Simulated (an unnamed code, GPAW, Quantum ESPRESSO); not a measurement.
# Simulated XPS, UPS and emission spectra of Li2O, part 9 of 9

Wanted: projected DOS of Li2O, weighted into photoemission and X-ray emission spectra, at several levels of theory.

unnamed code, Quantum ESPRESSO 7.5 and GPAW 26.7.0; DFT, PBE, plane-wave PAW, default files, scalar-relativistic (the session's first sound run).

So far. Step 6 (The same cell in Quantum ESPRESSO): At this level the gap is 5.01 eV on the k-mesh of the self-consistent run, which can miss the band edges. Step 9 (Quantum ESPRESSO: bands): The path shows an indirect gap of 5.01 eV (valence top at Γ, conduction bottom at X). The least direct gap is 5.33 eV.

### Step 12. Other settings

This step: DFT, PBE, plane-wave PAW, default files, scalar-relativistic; changed: scf.occupations.method = "tetrahedron_uncorrected", basis.ecutwfc = "800 eV" (unnamed code).

Some settings are changed to see whether the read-outs move.

input.yaml

```yaml
crystal:
  lattice:
    - [0.0, 2.305, 2.305]
    - [2.305, 0.0, 2.305]
    - [2.305, 2.305, 0.0]
  atoms:
    - { symbol: O, position: [0.0, 0.0, 0.0] }
    - { symbol: Li, position: [0.75, 0.75, 0.75] }
    - { symbol: Li, position: [0.25, 0.25, 0.25] }
kpoints:
  mp_grid: { grid: [10, 10, 10] }
scf:
  occupations: { method: tetrahedron_uncorrected }
  n_extra_bands: 10
hamiltonian:
  xc: pbe
  pseudopotentials: { kind: paw }
output:
  forces: true
  stress: true
  dos:
    projected: true
    de: 0.05
    e_range: [-28, 12]
    nscf_kmesh: { grid: [18, 18, 18] }
basis:
  ecutwfc: "800 eV"
```

The run is started by

```bash
$ dft run input.yaml --threads 4 --pin off --max-ram 8192MiB --backend cpu --events-out ev --progress --plain --runs-dir out
```

Numbers of over 12 decimals in the logs are rounded to 6 here.

What it wrote:

```text
[...]
Crystal: 3 atoms, lattice volume = 24.493 Å³
Basis set: ecut = 800 eV, 1243 PW (Γ), exchange–correlation on 64×64×64 points (8 copies of the dense FFT grid, shifted against one another)
Bands: 16, of which v1, the nominal top of the filled ones, is band 6 counted from 1 (5 counted from 0)
Symmetry: 48 space group operations
[...]
k-points: 47 of 1000
[...]
SCF iter   1: F=—  HF=-979.868675 eV  |F-HF|=—  |Δ(HF+E_count)|=         —  Δρ=7.70e-4  dr2=2.25e-5  ethr=1.77e-3  ⟨swp⟩=5.7  Hψ=3527  notcnv=0  defer=26
[...]
SCF iter   6: F=-979.868568 eV  HF=-979.868568 eV  |F-HF|=3.70e-8  |Δ(HF+E_count)|=   1.51e-7  Δρ=1.55e-5  dr2=4.67e-8  ethr=8.33e-10  ⟨swp⟩=4.6  Hψ=3143  notcnv=0
SCF 1 converged in 6 iterations: F = -979.868568 eV  dr2 = 4.67e-8
[...]
SCF converged after 6 iterations
Free energy (F): -979.868568 eV
[...]
Internal energy: -979.868568 eV  (E = F + TS)
E sigma→0 (E₀):  -979.868568 eV
Fermi energy:    2.973919 eV
[...]
--- Stress (GPa, compression-positive) ---
        0.825000       0.000000      -0.000000
        0.000000       0.825000       0.000000
        0.000000       0.000000       0.825000
  P = ⅓ Tr σ = 0.8250 GPa (8.250 kbar)
--- Band table (eV; the first three rows and the last of 47) ---
  k-point 0: bands = [... 2 lower, -12.4781, 2.9739, 2.9739, 2.9739, 8.2858, 14.9520, 14.9520, 14.9520, ... 6 higher]
  k-point 1: bands = [... 2 lower, -12.4587, 2.6323, 2.9263, 2.9263, 8.5610, 14.9722, 15.0985, 15.0985, ... 6 higher]
  k-point 2: bands = [... 2 lower, -12.4061, 1.8466, 2.8070, 2.8070, 9.2555, 14.9010, 15.3699, 15.3699, ... 6 higher]
  k-point 46: bands = [... 2 lower, -12.1974, 1.1795, 1.4453, 1.5115, 9.8624, 13.8327, 16.9702, 17.3393, ... 6 higher]
```

Run time: 3.1 s. Hardware: 4 threads of Arm Neoverse N1, shared host; peak memory 0.35 GiB.

Numbers from this step:

```yaml
free_energy: -979.8686 eV
fermi_energy: 2.974 eV
pressure: 0.8250 GPa
gap_on_the_k_mesh: 5.003 eV
share_of_occupied_states_in_no_projected_shell: 0.0188 of the occupied states in the window
```

Simulated valence spectra by photon energy, shown to 13 eV, since a deeper line would dwarf them at some energies; the 100 % can be that line's tail at the edge; this run's widths, added to any smearing of the DOS itself: Gaussian 0.1 eV, Lorentzian 0.2 eV plus 0.03 an eV of depth. The intensity by binding energy, zero at the valence-band maximum; values in % of the maximum within 13 eV:

| binding energy (eV) | 21.2 eV | 40.8 eV | 150 eV | 1486.7 eV | 5414.7 eV |
| --- | --- | --- | --- | --- | --- |
| -1.0 | 1.87 | 1.88 | 1.91 | 2.52 | 3.60 |
| -0.5 | 3.88 | 3.90 | 3.93 | 4.52 | 5.27 |
| 0.0 | 21.3 | 21.4 | 21.4 | 21.0 | 17.4 |
| 0.5 | 88.3 | 88.6 | 88.5 | 85.4 | 66.7 |
| 1.0 | 99.8 | 99.8 | 99.8 | 99.8 | 85.9 |
| 1.5 | 65.6 | 65.1 | 65.4 | 72.1 | 77.2 |
| 2.0 | 50.4 | 49.6 | 50.0 | 59.7 | 73.0 |
| 2.5 | 31.1 | 30.3 | 30.4 | 34.8 | 39.2 |
| 3.0 | 5.51 | 5.40 | 5.47 | 7.06 | 9.64 |
| 3.5 | 2.09 | 2.07 | 2.15 | 3.51 | 6.18 |
| 4.0 | 1.20 | 1.20 | 1.28 | 2.66 | 5.52 |
| 4.5 | 0.796 | 0.806 | 0.891 | 2.36 | 5.47 |
| 5.0 | 0.573 | 0.587 | 0.681 | 2.27 | 5.69 |
| 5.5 | 0.434 | 0.453 | 0.556 | 2.30 | 6.07 |
| 6.0 | 0.341 | 0.364 | 0.478 | 2.40 | 6.59 |
| 6.5 | 0.276 | 0.302 | 0.429 | 2.58 | 7.25 |
| 7.0 | 0.228 | 0.258 | 0.401 | 2.81 | 8.07 |
| 7.5 | 0.191 | 0.226 | 0.388 | 3.11 | 9.08 |
| 8.0 | 0.163 | 0.204 | 0.388 | 3.50 | 10.3 |
| 8.5 | 0.141 | 0.188 | 0.401 | 3.99 | 11.8 |
| 9.0 | 0.123 | 0.178 | 0.427 | 4.61 | 13.8 |
| 9.5 | 0.108 | 0.174 | 0.467 | 5.40 | 16.2 |
| 10.0 | 0.0958 | 0.175 | 0.527 | 6.45 | 19.4 |
| 10.5 | 0.0856 | 0.182 | 0.612 | 7.84 | 23.7 |
| 11.0 | 0.0769 | 0.198 | 0.735 | 9.76 | 29.6 |
| 11.5 | - | 0.225 | 0.914 | 12.5 | 37.9 |
| 12.0 | - | 0.270 | 1.19 | 16.6 | 50.4 |
| 12.5 | - | 0.347 | 1.62 | 23.1 | 70.3 |

Spectra as before, but with a recipe of its own (widths, and in some runs the light), which changes peak heights and what is resolved: Gaussian 0.1 eV, Lorentzian 0.2 eV plus 0.03 times the binding energy, linear light, analyser at 0°, Fermi edge at 300 K; some photon energies differ too.

The two runs compared:

| quantity | this run | base run | difference |
| --- | --- | --- | --- |
| gap on the k-mesh (eV) | 5.0035 | 5.0043 | -8.2e-4 |

The gap on the k-mesh moves by 0.00 eV at most against the base run, so this change doesn't matter for them.

### Step 13. The programs side by side

Each program ran the same cell and functional with its own potentials and basis. Levels are from each run's zero of energy. The LCAO run uses a double-zeta polarised basis, which isn't converged: its levels can miss those of plane waves by tenths of an eV or more, filled ones included.

| quantity | unnamed code | QE | GPAW | GPAW LCAO |
| --- | --- | --- | --- | --- |
| gap on the path (eV) | 5.00 | 5.01 | 4.96 | 5.21 |

### Step 14. Results

* least gap on the mesh and the path: 5.00 eV
* strongest listed peak within 13 eV of the zero, at 1486.7 eV: 1.1 eV binding, mostly O 2p
* strongest listed peak within 13 eV of the zero, at 21.2 eV: 1.0 eV binding, mostly O 2p
* PBE (2.2 s on 4 threads): gap 5.00 eV, highest Al Kα peak within 13 eV at 1.1 eV (O 2p)
* PBEsol (2.2 s on 4 threads): gap 4.84 eV, highest Al Kα peak within 13 eV at 1.0 eV (O 2p)
* coarse-dos (1 s on 4 threads): gap 5.00 eV on a coarse mesh, an upper bound, highest Al Kα peak within 13 eV at 0.9 eV (O 2p)
* volume × 1.08 (1.9 s on 4 threads): gap 4.76 eV, highest Al Kα peak within 13 eV at 0.8 eV (O 2p)
* qe: gap 5.01 eV, highest Al Kα peak within 13 eV at 0.9 eV (O 2p)
* other settings (3.1 s on 4 threads): gap 5.00 eV, highest Al Kα peak within 13 eV at 1.1 eV (O 2p)

Li2O is an insulator or semiconductor at the base level (gap 5.00 eV), and its valence spectrum changes with photon energy as the shells' cross sections do. At 21.2 eV the valence spectrum has its highest listed peaks within 10.8 eV at 0.8 eV (O 2p), 1.0 eV (O 2p) and 2.1 eV (O 2p). At 1486.7 eV the valence spectrum has its highest listed peaks within 13 eV at 1.1 eV (O 2p) and 2.1 eV (O 2p), and the deeper O 2s line at 15.2 eV is higher still. The shell named is the one with most of the intensity, cross sections included, not always the one with most states there. In the main run, from 1486.7 eV towards hard X-rays the O 2s share grows by 11 points, as its cross section falls more slowly with photon energy than those of the shells it gains on. With PBEsol, the gap on the path moves from 5.00 to 4.84 eV. With coarser mesh for the DOS, the gap stays within 0.02 eV. With volume scaled by 1.08, the gap on the path moves from 5.00 to 4.76 eV. The plane-wave programs agree on the gap on the path to 0.05 eV. At 21.2 eV the area is led by O 2p (98 %), at 9251.7 eV by O 2s (98 %), a shell that the model's window at 21.2 eV leaves out. These are Kohn–Sham levels; self-energy shifts and satellites are missing. Each run has its own recipe for the spectra (widths, photon energies, in some runs the light), so peak heights and places can differ between runs for that reason too. Semilocal Kohn–Sham gaps are too small as a rule.

[Logs are printed without paths, hosts, clocks, repeated set-up lines and the standing remarks that a program may print on its own settings, such as how far it seeks lower states.]

[Hosts, paths, dates, database ids (printed as entryN), source tags and the programs' standing remarks are cut or masked in the printed files.]

[Maps of the electrostatic potential energy from the unnamed code leave out the sawtooth potential of an applied field or a dipole correction, so their vacuum need not be flat; work functions include it.]

[Peak lists hold at most the 14 tallest peaks of each spectrum; further lines can be left out.]
